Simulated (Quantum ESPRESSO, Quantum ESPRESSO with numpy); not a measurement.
## AgI: Seebeck coefficient, 300 K against p-type doping, fitted and tested on a withheld row

The database entry behind the starting cell differs from later determinations by our own check (about 0.3 % short), so it need not match the best structure at ambient conditions.

System: AgI, 1 Ag and 1 I in the cell, space group F-43m. Cell as run: a = 4.577, b = 4.577, c = 4.577 Å, angles 60.0, 60.0, 60.0°, 2 atoms. From the study “AgI: band edges, effective masses and transport”.

Method: DFT PBE, scalar-relativistic, plane waves, PseudoDojo norm-conserving pseudopotentials, table sr-pbe-0.4.1-standard (Quantum ESPRESSO 7.5). Settings shared by all rows: cutoff 82 Ry. The valence top is 3-fold degenerate, so holes have several branches whose masses depend on direction. Spin–orbit coupling, left out here, would split a branch off, which lowers the hole density of states and the p-type Seebeck coefficient. Semilocal functionals usually give gaps that are too small, and light masses that are too light along with them. Spin–orbit coupling is left out, which can shift and split bands of the heavier elements.

Mean of the diagonal.

Computed values, one withheld:

```
p-type doping (cm⁻³)  Seebeck coefficient, 300 K (μV/K)
            1.000e17                              790.8
            1.000e18                                  ?
            3.000e18                              498.0
            1.000e19                              394.9
            3.000e19                              302.1
            1.000e20                              204.0
            3.000e20                              123.5
            1.000e21                               61.1
```

Choose a law, fit it, and give the withheld Seebeck coefficient, 300 K (p-type doping = 1.000e18 cm⁻³).

**Law.** For a non-degenerate semiconductor the Seebeck coefficient moves by (k/e) ln 10 = 198 μV/K for each decade of carriers, a straight line in log10 n. Only rows with |S| over 200 μV/K (a picked bound, near the onset of degeneracy) and past any maximum of |S| are used. In symbols, S = c0 + c1 log10 n, with Seebeck coefficient, 300 K in μV/K.

**Fit.** Least squares on 5 rows: the means are 18.7908 for log10 n and 437.96 for the value; the sums about the means are Sxx = 5.28223 and Sxy = -1035.85. So c1 = Sxy/Sxx = -196.1 and c0 = 437.96 − c1 × 18.7908 = 4122.84.

```
p-type doping (cm⁻³)  log10 n  computed     fit  computed − fit
            1.000e17       17     790.8  789.14            1.66
            3.000e18   18.477     498.0  499.50           -1.50
            1.000e19       19     394.9  396.94           -2.04
            3.000e19   19.477     302.1  303.40           -1.30
            1.000e20       20     204.0  200.84            3.16
```

The slope is -196 μV/K a decade, 99 % of the non-degenerate 198.

**Prediction.** At p-type doping = 1.000e18 cm⁻³, log10 n = 18, so the law predicts 593.04 μV/K. The computed value is 592.5 μV/K, 0.54 below the prediction (0.1 % of it). The row lies between fitted rows, so this is an interpolation. The miss is smaller than the rms residual of the fit, 2.04.

Wall times in the study that this comes from, which may hold more runs than are used here (Quantum ESPRESSO's pw.x, PBE, AgI, 2 atoms, cutoff 82 Ry), all on 4 MPI ranks of Arm Neoverse V2, shared host:

| run | k-mesh | dense mesh | wall time |
| --- | --- | --- | --- |
| SCF | 6×6×6 | – | 6.3 s |
| SCF | 8×8×8 | – | 14 s |
| states at fixed density | 18×18×18 | 18×18×18 | 45 s |
| bands at fixed density | – | – | 24 s |

Each time is that of one step. Some steps read the files of earlier runs, which need not all be listed here.

[Launcher and loader lines and one remark on files are left out of these logs.]

[Logs are printed without paths, hosts, clocks, repeated set-up lines and the standing remarks that a program may print on its own settings, such as how far it seeks lower states.]

[Hosts, paths, dates, database ids (printed as entryN), source tags and the programs' standing remarks are cut or masked in the printed files.]
